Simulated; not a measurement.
Wanted: a low index with the onset over 4 eV, as computed with an electronic-structure code, PBE, independent particles, without spin-orbit coupling.

Task: Which candidate fits best?
A. CdSe (F-43m)
B. MgI2 (P-3m1)
C. BaTiO3 (Pm-3m)
D. BaF2 (Fm-3m)
E. BAs (F-43m)

Result: D. BaF2: onset 6.93 eV, n(1550 nm) = 1.59, ε∞ 2.52; BAs: onset 3.28 eV, n(1550 nm) = 3.21, ε∞ 10.10; CdSe: onset 0.63 eV, n(1550 nm) = 2.99, ε∞ 8.31; MgI2: onset 3.64 eV, n(1550 nm) = 2.26, ε∞ 5.03/4.93; BaTiO3: onset 1.92 eV, n(1550 nm) = 2.65, ε∞ 6.84. Onset means α over 10⁴ cm⁻¹ along the first axis, or the direct gap if that lies higher, at a semilocal gap, which is as a rule too small; an indirect gap lets a real crystal absorb weakly lower down.

Wall times in the study that this comes from, which may hold more runs than are used here (PBE, cutoff 420 eV), on shared hosts:

| run | formula | atoms | k-mesh | dense mesh | hardware | wall time |
| --- | --- | --- | --- | --- | --- | --- |
| SCF and bands | BaF2 | 3 | 7×7×7 | – | 4 threads of Intel Xeon 6975P-C (Granite Rapids) | 0.5 s |
| SCF and optical response | BaF2 | 3 | 7×7×7 | 6×6×6 | 4 threads of Intel Xeon 6975P-C (Granite Rapids) | 3.8 s |
| SCF and bands | BAs | 2 | 8×8×8 | – | 4 threads of Arm Neoverse V2 | 1.2 s |
| SCF and optical response | BAs | 2 | 8×8×8 | 12×12×12 | 4 threads of Arm Neoverse V2 | 5.5 s |
| SCF and bands | CdSe | 2 | 6×6×6 | – | 4 threads of Arm Neoverse V1 | 1.7 s |
| SCF and optical response | CdSe | 2 | 6×6×6 | 8×8×8 | 4 threads of Arm Neoverse V1 | 12 s |
| SCF and bands | MgI2 | 3 | 6×6×4 | – | 4 threads of Intel Xeon Platinum 8488C (Sapphire Rapids) | 2.2 s |
| SCF and optical response | MgI2 | 3 | 6×6×4 | 9×9×5 | 4 threads of Intel Xeon Platinum 8488C (Sapphire Rapids) | 32 s |
| SCF and bands | BaTiO3 | 5 | 6×6×6 | – | 4 threads of Intel Xeon Platinum 8488C (Sapphire Rapids) | 1.1 s |
| SCF and optical response | BaTiO3 | 5 | 6×6×6 | 8×8×8 | 4 threads of Intel Xeon Platinum 8488C (Sapphire Rapids) | 9.3 s |
